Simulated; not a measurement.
## Screening in Mg2Ge (Fm-3m)

Wanted: ε∞ of Mg2Ge (Fm-3m) from perturbation theory, a sum over states and the RPA step of G0W0, with cost.

Program: an electronic-structure code. Level of theory: linear response on PBE, plane waves, PAW. Results are calculated unless marked as measured.

The database entry behind the starting cell differs from later determinations by our own check (0.1 to 0.3 % short, probably kX units), so it need not match the best structure at ambient conditions.

**1. The starting structure**

It takes space group Fm-3m (No. 225, cubic). The conventional cell has a = 6.378 Å, b = 6.378 Å, c = 6.378 Å, α = 90.00°, β = 90.00°, γ = 90.00°. Nearest to Mg lie 4 Ge at 2.76 Å. Nearest to Ge lie 8 Mg at 2.76 Å. Farther neighbours are not listed.

The cell and positions come from the Crystallography Open Database and are kept as given unless a step says otherwise.

**2. Response to a homogeneous field**

ε∞ sets how strongly the crystal screens. Perturbation theory gives it with local fields and without a sum over empty bands.

This step: dielectric response by perturbation theory, PBE, plane waves, PAW; PAW set soft_1.

File input.yaml:

```yaml
crystal:
  lattice:
    - [0.0, 3.189, 3.189]
    - [3.189, 0.0, 3.189]
    - [3.189, 3.189, 0.0]
  atoms:
    - { symbol: Mg, position: [0.25, 0.25, 0.25] }
    - { symbol: Mg, position: [0.75, 0.75, 0.75] }
    - { symbol: Ge, position: [0.0, 0.0, 0.0] }
kpoints:
  mp_grid: { grid: [6, 6, 6] }
hamiltonian:
  xc: pbe
  pseudopotentials: { kind: paw, paw: { folder: soft_1 } }
scf:
  occupations: { method: fixed }
dielectric: {}
```

Command:

```bash
$ dft run input.yaml --threads 24 --pin off --max-ram 82944MiB --backend cuda --events-out ev --progress --plain --runs-dir out --devices 1 --max-vram 78GiB
```

Numbers of over 12 decimals in the logs are rounded to 6 here.

What it wrote:

```text
GPUs: using 1 of 1 available (devices: 1).
Engine: dft, aarch64-unknown-linux-gnu
Pseudopotentials: kind: paw
Pseudopotential: Mg, paw, valence charge 10, recommended cutoff 420 eV (normal), soft_1/Mg.paw
Pseudopotential: Ge, paw, valence charge 14, recommended cutoff 420 eV (normal), soft_1/Ge.paw
Functional definition: PBE
  parameter kappa = 0.804
  parameter beta = 0.066725
  exchange = pbe_x(kappa = kappa, mu = beta*pi^2/3)
  correlation = pbe_c(beta = beta)
[...]
Crystal: 3 atoms, lattice volume = 64.862 Å³
Basis set: ecut = 420 eV, 1243 PW (Γ), exchange–correlation on 64×64×64 points (8 copies of the dense FFT grid, shifted against one another)
Bands: 21, of which v1, the nominal top of the filled ones, is band 17 counted from 1 (16 counted from 0)
Symmetry: 48 space group operations
k-points: 30 of 216 (irreducible under 8 space group operations, time reversal used)
Non-local potential: Mg, projectors of the file, l = 0: 3, l = 1: 2, l = 2: 1
Non-local potential: Ge, projectors of the file, l = 0: 2, l = 1: 2, l = 2: 3, l = 3: 1
PAW form: soft (Blöchl's): semilocal exchange-correlation on the pseudo side does not see the compensation charge
PAW one-centre angular grid: Mg, 110 points (default); XC on 64 Gauss nodes
PAW one-centre angular grid: Ge, 590 points (default); XC on 64 Gauss nodes
Initial density: superposition of atomic densities (chi_scale 0.1, normalization cell, long waves kept (reshape's long-wave potential 0.00 eV rms))
Initial wavefunctions: pseudopotential atomic-orbital guess
[...]
Functional: x = pbe(κ = 0.804, μ = 0.219515), c = pbe(β = 0.066725)
SCF iter   1: F=—  HF=-8143.437528 eV  |F-HF|=—  |Δ(HF+E_count)|=         —  Δρ=3.29e-2  dr2=5.60e-1  ethr=3.10e-3  ⟨swp⟩=4.9  Hψ=2518  notcnv=0  defer=55
preconditioner: auto → none  [insulator: Δε(μ)=0.250 eV  Ē_g=7.513 eV  n_scr=14 (ndim 8)  ℏωp=13.0 eV  f_vac=0.000  ε∞_Penn≈4.0]
SCF iter   2: F=—  HF=-8143.370934 eV  |F-HF|=—  |Δ(HF+E_count)|=   6.66e-2  Δρ=1.37e-2  dr2=9.32e-2  ethr=1.65e-3  ⟨swp⟩=2.0  Hψ=1207  notcnv=0  defer=53
[...]
SCF iter   8: F=-8143.392094 eV  HF=-8143.392094 eV  |F-HF|=1.82e-12  |Δ(HF+E_count)|=   5.94e-9  Δρ=2.27e-7  dr2=5.20e-11  ethr=1.00e-12  ⟨swp⟩=3.8  Hψ=2526  notcnv=0
SCF 1 converged in 8 iterations: F = -8143.392094 eV  dr2 = 5.20e-11
  greatest PAW one-centre occupation: 1.000 electrons in one spin orbital (limit 2), on the Mg atom at site 0 (counted from 0), in its partial waves of l = 0
the response reads at least the filled bands of the reference SCF and the lowest empty band at each k-point, and that SCF's band table does not vouch for those bands. The notice of the band table in this run's record says why
[...]
NSCF: frozen V_eff on 1 k-points
[...]
NSCF: frozen V_eff on 1 k-points
[...]
NSCF: frozen V_eff on 1 k-points
[...]
NSCF: frozen V_eff on 1 k-points
[...]
NSCF: frozen V_eff on 1 k-points
[...]
NSCF: frozen V_eff on 1 k-points
[...]
NSCF: frozen V_eff on 1 k-points
[...]
NSCF: frozen V_eff on 1 k-points
[...]
NSCF: frozen V_eff on 1 k-points
[...]
NSCF: frozen V_eff on 1 k-points
[...]
NSCF: frozen V_eff on 1 k-points
[...]
NSCF: frozen V_eff on 1 k-points
[...]
NSCF: frozen V_eff on 1 k-points
[...]
NSCF: frozen V_eff on 1 k-points
[...]
NSCF: frozen V_eff on 1 k-points
[...]
NSCF: frozen V_eff on 1 k-points
[...]
NSCF: frozen V_eff on 1 k-points
[...]
NSCF: frozen V_eff on 1 k-points
[...]
NSCF: frozen V_eff on 1 k-points
[...]
NSCF: frozen V_eff on 1 k-points
[...]
NSCF: frozen V_eff on 1 k-points
[...]
NSCF: frozen V_eff on 1 k-points
[...]
NSCF: frozen V_eff on 1 k-points
[...]
NSCF: frozen V_eff on 1 k-points
[...]
NSCF: frozen V_eff on 1 k-points
[...]
NSCF: frozen V_eff on 1 k-points
[...]
NSCF: frozen V_eff on 1 k-points
[...]
NSCF: frozen V_eff on 1 k-points
[...]
NSCF: frozen V_eff on 1 k-points
[...]
NSCF: frozen V_eff on 1 k-points
[...]
NSCF: frozen V_eff on 1 k-points
[...]
NSCF: frozen V_eff on 1 k-points
[...]
NSCF: frozen V_eff on 1 k-points
[...]
NSCF: frozen V_eff on 1 k-points
[...]
NSCF: frozen V_eff on 1 k-points
[...]
NSCF: frozen V_eff on 1 k-points
[...]
NSCF: frozen V_eff on 1 k-points
[...]
NSCF: frozen V_eff on 1 k-points
[...]
NSCF: frozen V_eff on 1 k-points
[...]
NSCF: frozen V_eff on 1 k-points
[...]
NSCF: frozen V_eff on 1 k-points
[...]
NSCF: frozen V_eff on 1 k-points
[...]
NSCF: frozen V_eff on 1 k-points
[...]
NSCF: frozen V_eff on 1 k-points
[...]
NSCF: frozen V_eff on 1 k-points
[...]
NSCF: frozen V_eff on 1 k-points
[...]
NSCF: frozen V_eff on 1 k-points
[...]
NSCF: frozen V_eff on 1 k-points
[...]
NSCF: frozen V_eff on 1 k-points
[...]
NSCF: frozen V_eff on 1 k-points
[...]
DFPT response loops at Γ: preconditioner auto → Resta (q_TF=auto, 2.450 Å⁻¹)  ε∞=20.8 (no band partly filled); β = 1.00, the filter's whole step (`scf.mixing.beta` (0.50) is not read by the response loops at its default; to damp them type it under 1.00, their step now; it binds the ground state too); Broyden in place of MSR1
── the response to a field inside a basis, on 8×8×8 k-points: an SCF that follows is theirs, and a resumed run solves both again ──
[...]
Bands: 18, of which v1, the nominal top of the filled ones, is band 17 counted from 1 (16 counted from 0)
k-points: 60
[...]
Eigensolver: Dense (60 Hₖ)
SCF iter   1: F=—  HF=-8143.414228 eV  |F-HF|=—  |Δ(HF+E_count)|=         —  Δρ=5.37e-4  dr2=4.23e-4  ethr=1.00e-1
preconditioner: auto → none  [insulator: Δε(μ)=0.344 eV  Ē_g=5.627 eV  n_scr=14 (ndim 8)  ℏωp=13.0 eV  f_vac=0.027  ε∞_Penn≈6.4]
SCF iter   2: F=—  HF=-8143.414120 eV  |F-HF|=—  |Δ(HF+E_count)|=   1.07e-4  Δρ=1.87e-4  dr2=1.68e-5  ethr=1.25e-6
SCF iter   3: F=—  HF=-8143.414119 eV  |F-HF|=—  |Δ(HF+E_count)|=   9.58e-7  Δρ=9.94e-5  dr2=4.10e-6  ethr=4.93e-8
SCF iter   4: F=—  HF=-8143.414120 eV  |F-HF|=—  |Δ(HF+E_count)|=   7.34e-7  Δρ=2.40e-5  dr2=2.41e-7  ethr=1.21e-8
SCF iter   5: F=-8143.414120 eV  HF=-8143.414120 eV  |F-HF|=1.03e-9  |Δ(HF+E_count)|=   7.64e-8  Δρ=1.52e-6  dr2=9.03e-10  ethr=7.09e-10
SCF 1 converged in 5 iterations: F = -8143.414120 eV  dr2 = 9.03e-10
[...]
DFPT response loops at Γ: preconditioner auto → Resta (q_TF=auto, 2.450 Å⁻¹)  ε∞=13.0 (no band partly filled); β = 1.00, the filter's whole step (`scf.mixing.beta` (0.50) is not read by the response loops at its default; to damp them type it under 1.00, their step now; it binds the ground state too); Broyden in place of MSR1
SCF converged after 8 iterations
Free energy (F): -8143.392094 eV
Harris-Foulkes:  -8143.392094 eV  (|F-HF|=1.82e-12)
Internal energy: -8143.392094 eV  (E = F + TS)
E sigma→0 (E₀):  -8143.392094 eV
Fermi energy:    6.895925 eV
--- Per-component energies (eV) ---
  E_band       = -852.457396
  E_kinetic    = 233.400354
  E_local      = -5702.483604  (includes V_loc(G=0)·N_el)
  E_nonlocal   = 607.800210
  E_hartree    = 2261.157107
  E_xc         = -124.948259
  E_vxc        = -133.954760  (∫ρ·V_xc dr)
  E_paw        = -2615.787029  (= ΣΔE_a)
  E_vpaw       = -379.533156  (= ΣTr[D̂ρ^β])
  E_aug_tail   = -0.000322  (compensation charges beyond the density's cutoff)
  E_ewald      = -2802.530551
  E_smearing   = -0.000000  (= −TS)
  E_closure    = -0.000000  (closes the sum)
  Σ components = -8143.392094   (vs F -8143.392094, Δ=0.00e0)
--- Band table (eV; the first three rows and the last of 30) ---
  k-point 0: bands = [... 13 lower, -2.8601, 6.8959, 6.8959, 6.8959, 7.9531, 9.7183, 9.7183, 9.7183]
  k-point 1: bands = [... 13 lower, -2.6308, 4.9798, 6.6435, 6.6435, 8.5234, 10.1250, 10.1250, 10.6593]
  k-point 2: bands = [... 13 lower, -2.0415, 2.9617, 6.2939, 6.2939, 8.0969, 9.9292, 9.9292, 11.9934]
  k-point 29: bands = [... 13 lower, -1.1298, 2.7460, 3.8352, 4.3213, 8.6209, 9.1947, 11.8985, 12.3481]
--- Dielectric response (ions clamped): 3 representative field directions + reference, inside a basis on a mesh of 512 k-points (Σ response iterations 15) ---
  ε∞ (high-frequency dielectric tensor):
       16.422800     0.000000    -0.000000
        0.000000    16.422800    -0.000000
       -0.000000    -0.000000    16.422800
  Born effective charges Z* (e; rows j = field, columns β = displacement):
    site 0:
         1.80779    0.00000   -0.00000
        -0.00000    1.80779    0.00000
        -0.00000    0.00000    1.80779
    site 1:
         1.80779    0.00000   -0.00000
         0.00000    1.80779   -0.00000
        -0.00000    0.00000    1.80779
    site 2:
        -3.61559   -0.00000    0.00000
        -0.00000   -3.61559    0.00000
         0.00000   -0.00000   -3.61559
  Z* charge neutrality: 1.193e-3 e pre-enforcement
  solved inside a basis spanned on kpoints, on 8×8×8 k-points transformed towards the longest dipole: ε∞ is read to err by 5.5e-2, Z* by 1.6e-2 e (field_mesh: kpoints solves on kpoints); Z* is corrected for what the basis lacks
```

Run time: 9.3 s. Hardware: 1 × NVIDIA GB200 (shared by 2 runs) with 24 threads of Arm Neoverse V2, shared host; peak memory 1.5 GiB.

This step gave:

```
stated error of ε∞ : 0.055
```

One over ε∞ averages 0.06, well under the quarter of exact exchange in PBE0, which by this rule of thumb may open the gap too far.

High-frequency dielectric tensor:

```
16.42  0.00  0.00
 0.00 16.42  0.00
 0.00  0.00 16.42
```

Born effective charge (e), principal values of the symmetric part by kind of site:

| atom | atoms with these values | low | middle | high | mean |
| --- | --- | --- | --- | --- | --- |
| Mg1 | 2 | 1.81 | 1.81 | 1.81 | 1.81 |
| Ge3 | 1 | -3.62 | -3.62 | -3.62 | -3.62 |

In full for Ge3:

```
-3.62  0.00  0.00
 0.00 -3.62  0.00
 0.00  0.00 -3.62
```

**3. Independent-particle spectrum**

The independent-particle spectrum shows where the oscillator strength lies, before excitons and local fields.

This step: independent-particle optics on PBE, plane waves, PAW; PAW set soft_1.

input.yaml: that of step 2 with these lines changed.

```diff
@@ -16,2 +16,4 @@
   occupations: { method: fixed }
-dielectric: {}
+  n_extra_bands: 44
+output:
+  optics: { e_range: [0, 25], de: 0.1, sigma: 0.2 }
```

What it wrote:

```text
[...]
GPUs: using 1 of 1 available (devices: 1).
[...]
device memory: the entry about to start is reckoned to put 12.2 GiB on a device that reports 176.8 GiB free (of which the cap on the GPU budget leaves the run 78.0 GiB)
GPU FFT provider: cuFFT
GPU libraries: cuBLAS 13.8.1, cuFFT 12.4.0, cuSOLVER 12.3.2
GPU matrix products: emulated (plane waves: as basis.precision tells), large ones in fixed point in workspaces of 1.00 GiB
Crystal: 3 atoms, lattice volume = 64.862 Å³
Basis set: ecut = 420 eV, 1243 PW (Γ)
Bands: 61, of which v1, the nominal top of the filled ones, is band 17 counted from 1 (16 counted from 0)
[... 1 set-up line as in the run before ...]
[...]
k-points: 16 of 216
[...]
GPU buffer pool allocated for 32768 grid points (all kernels)
GPU transforms: local potential and band sums: pruned to the plane-wave sphere, on 30×32×32
[...]
SCF iter   1: F=—  HF=-8143.436407 eV  |F-HF|=—  |Δ(HF+E_count)|=         —  Δρ=3.29e-2  dr2=5.63e-1  ethr=3.10e-3  ⟨swp⟩=4.8  Hψ=3378  notcnv=0  defer=647
[...]
SCF iter   9: F=-8143.392112 eV  HF=-8143.392112 eV  |F-HF|=9.09e-13  |Δ(HF+E_count)|=    0.00e0  Δρ=2.93e-8  dr2=5.59e-13  ethr=1.00e-12  ⟨swp⟩=11.9  Hψ=6586  notcnv=0
SCF 1 converged in 9 iterations: F = -8143.392112 eV  dr2 = 5.59e-13
[...]
Optics k sum: 0 of 16 k-points
Optics k sum: 1 of 16 k-points
[...]
Optics k sum: 16 of 16 k-points
[...]
SCF converged after 9 iterations
Free energy (F): -8143.392112 eV
[...]
Internal energy: -8143.392112 eV  (E = F + TS)
E sigma→0 (E₀):  -8143.392112 eV
Fermi energy:    6.895941 eV
[...]
--- Band table (eV; the first three rows and the last of 16) ---
  k-point 0: bands = [... 13 lower, -2.8601, 6.8959, 6.8959, 6.8959, 7.9531, 9.7183, 9.7183, 9.7183, ... 40 higher]
  k-point 1: bands = [... 13 lower, -2.6308, 4.9798, 6.6435, 6.6435, 8.5235, 10.1250, 10.1250, 10.6593, ... 40 higher]
  k-point 2: bands = [... 13 lower, -2.0414, 2.9617, 6.2939, 6.2939, 8.0969, 9.9292, 9.9292, 11.9935, ... 40 higher]
  k-point 15: bands = [... 13 lower, -1.1298, 2.7460, 3.8352, 4.3213, 8.6209, 9.1947, 11.8985, 12.3481, ... 40 higher]
```

It took 2.3 s on 1 × NVIDIA GB200 (shared by 2 runs) with 24 threads; peak memory 1.4 GiB.

This step gave:

| Property | Result |
| --- | --- |
| ε∞ without local fields (xx, yy, zz) | 17.71, 17.71, 17.71 |
| electrons in the f-sum (xx, yy, zz) | 13.25, 13.25, 13.25 |
| bands in the explicit sum (the static value is completed to all bands) | 61 |

The sum gives ε∞ = 17.71 without local fields.

The ε₂, xx=yy=zz has structure finer than the step of the table below, so its rows give means over 1 eV, whole bins alone (the curve runs from 0 to 25 eV). Peaks (eV: height): 2.7: 56.9.

Independent particles, no local fields, Gaussian width 0.2 eV. Table of ε₂, xx=yy=zz by photon energy; means over each step:

photon energy (eV), ε₂, xx=yy=zz and a bar:
```
        1        0.5 
        2       17.8 ###############
        3       36.2 ##############################
        4       11.9 ##########
        5        5.0 ####
        6        2.3 ##
        7        1.1 #
        8        0.6 
        9        0.3 
       10        0.2 
       11        0.2 
       12        0.1 
       13        0.1 
       14        0.2 
       15        0.1 
       16        0.1 
       17        0.1 
       18        0.1 
       19        0.1 
       20        0.0 
       21        0.0 
       22        0.0 
       23        0.0 
       24        0.0
```

The loss function, xx=yy=zz has structure finer than the step of the table below, so its rows give means over 1 eV, whole bins alone (the curve runs from 0 to 25 eV). Peaks (eV: height): 12.9: 7.54.

Independent particles, no local fields, Gaussian width 0.2 eV. Table of loss function, xx=yy=zz by photon energy; means over each step:

| photon energy (eV) | loss function, xx=yy=zz |
| --- | --- |
| 1 | 8.4e-4 |
| 2 | 0.0106 |
| 3 | 0.0262 |
| 4 | 0.0434 |
| 5 | 0.0612 |
| 6 | 0.0778 |
| 7 | 0.0969 |
| 8 | 0.125 |
| 9 | 0.181 |
| 10 | 0.345 |
| 11 | 0.871 |
| 12 | 3.08 |
| 13 | 6.43 |
| 14 | 3.01 |
| 15 | 1.75 |
| 16 | 0.775 |
| 17 | 0.406 |
| 18 | 0.270 |
| 19 | 0.210 |
| 20 | 0.144 |
| 21 | 0.0748 |
| 22 | 0.0517 |
| 23 | 0.0321 |
| 24 | 0.0274 |

**4. RPA screening from the G0W0 run**

Now the one-shot GW correction: screening in the RPA, then the self-energy of the levels asked for. This step takes PAW set soft_1 files.

This step: G0W0 on PBE, plane waves, PAW; PAW set soft_1.

input.yaml, the sections that differ from step 3:

```yaml
kpoints:
  mp_grid: { grid: [4, 4, 4] }
scf:
  occupations: { method: fixed }
gw:
  n_empty_bands: 416
  ecut_chi: 200.0
  qp_bands: [v2, c2]
  qp_kpoints: band_edges
  screening: { model: contour_deformation }
# crystal, hamiltonian: as in step 3
# output: removed
```

What it wrote:

```text
GPUs: using 1 of 1 available (devices: 1).
[...]
GPU FFT provider: cuFFT
GPU libraries: cuBLAS 13.8.1, cuFFT 12.4.0, cuSOLVER 12.3.2
[...]
Crystal: 3 atoms, lattice volume = 64.862 Å³
Basis set: ecut = 420 eV, 1243 PW (Γ)
Bands: 21, of which v1, the nominal top of the filled ones, is band 17 counted from 1 (16 counted from 0)
[... 1 set-up line as in the run before ...]
[...]
k-points: 8 of 64
[...]
1    19     10.1600    -5.7729    -4.2343    -9.9193  0.7469    10.0724    10.0722  root
[...]
6    16      4.9103   -13.1297     1.5945   -10.9302  0.7303     4.2960     4.3053  root
     6    17      4.9103   -13.1297     1.5945   -10.9302  0.7303     4.2960     4.3053  root
     6    18      7.0431    -5.0799    -3.4837    -8.3769  0.7673     6.8556     6.8565  root
     6    19      7.4510    -6.6920    -3.5842   -10.2158  0.7622     7.3906     7.3905  root
[key lines of the parts left out:]
SCF converged after 7 iterations
Free energy (F): -8143.237907 eV
Fermi energy:    6.936928 eV
```

It took 3.9 s on 1 × NVIDIA GB200 (shared by 2 runs) with 24 threads; peak memory 1.5 GiB; 9.4 s of CPU time.

Numbers from this step:

* bands summed: 433
* RPA ε∞ on this mesh (eigenvalues): 37.81, 37.81, 37.81
* plane waves in the screening matrix: 411
* G0W0 gap on the mesh: 0.5186 eV
* k of the valence top: 0, 0, 0
* k of the conduction bottom: 0, -0.5, -0.5
* starting gap on the mesh: 0.1062 eV
* least direct G0W0 gap on the computed points: 1.604 eV

The gap on the mesh goes from 0.11 eV to 0.52 eV, a correction of +0.41 eV. Between the two edge states, bare exchange in place of the xc potential would open the gap by 4.61 eV, and correlation takes back 4.20 eV.

Mean over the mesh in bins of 0.25 1/Å. Table of static inverse dielectric function, diagonal by length of q+G:

length of q+G (Å⁻¹), static inverse dielectric function, diagonal and a bar from the least value:
```
     0.45      0.154 
     0.79      0.246 ###
     1.08      0.326 ######
     1.25      0.397 #########
     1.50      0.470 ###########
     1.77      0.560 ###############
     1.98      0.622 #################
     2.24      0.683 ###################
     2.50      0.740 #####################
     2.76      0.787 #######################
     3.00      0.827 ########################
     3.25      0.866 #########################
     3.52      0.898 ###########################
     3.75      0.917 ###########################
     3.99      0.933 ############################
     4.27      0.947 ############################
     4.51      0.956 #############################
     4.73      0.963 #############################
     4.99      0.969 #############################
     5.26      0.974 #############################
     5.50      0.978 #############################
     5.74      0.981 ##############################
     6.00      0.984 ##############################
     6.25      0.987 ##############################
     6.49      0.989 ##############################
     6.75      0.991 ##############################
     7.01      0.992 ##############################
     7.18      0.993 ##############################
```

**5. The values together**

Times are wall times on 1 × NVIDIA GB200 (shared by 2 runs) with 24 threads of Arm Neoverse V2, shared host, good to a factor of about two.

| method | mesh | ε∞, low | middle | high | mean | time |
| --- | --- | --- | --- | --- | --- | --- |
| perturbation theory (local fields and xc kernel) | 6×6×6 (response on 512 points) | 16.42 | 16.42 | 16.42 | 16.42 | 9.3 s |
| sum over states (no local fields) | 6×6×6 | 17.71 | 17.71 | 17.71 | 17.71 | 2.3 s |
| RPA with local fields, on the GW mesh | 4×4×4 | 37.81 | 37.81 | 37.81 | 37.81 | 3.9 s |

**6. Summary of results**

| Property | Result |
| --- | --- |
| perturbation theory (local fields and xc kernel) | 16.42, 16.42, 16.42 |
| sum over states (no local fields) | 17.71, 17.71, 17.71 |
| RPA with local fields, on the GW mesh | 37.81, 37.81, 37.81 |

What this shows: Mean Born effective charge: Mg1 1.81, Ge3 -3.62 e. The ε₂, xx=yy=zz has its highest peak at 2.7 eV. The loss function, xx=yy=zz has its highest peak at 12.9 eV. The sum without local fields gives 17.71 in the mean against 16.42 by perturbation theory; local fields lower ε∞ and the xc kernel gives part of it back, though the sum also carries the error of its own mesh. The RPA values on the 4×4×4 mesh average 2.30 times those of perturbation theory (means 37.81 and 16.42). Without the xc kernel RPA should lie a little lower; it lies higher here. Perturbation theory sums its response on a denser mesh of its own, so the coarser sum of the GW run is the likely cause. PBE usually puts the gap too low, which tends to raise ε∞. Ions are clamped, so the lattice part of the static constant is not in these numbers.

[Paths, hosts, dates, memory and timing lines, banners, echoed tables and standing remarks are left out of the program output.]

[Logs are printed without paths, hosts, clocks, repeated set-up lines and the standing remarks that a program may print on its own settings, such as how far it seeks lower states.]

[Runs of the session that timed out or met a known fault of the program may be left out.]

[Cells called generated may have been cut or substituted from an entry of the Crystallography Open Database or the Materials Project.]

[Hosts, paths, dates, database ids (printed as entryN), source tags and the programs' standing remarks are cut or masked in the printed files.]
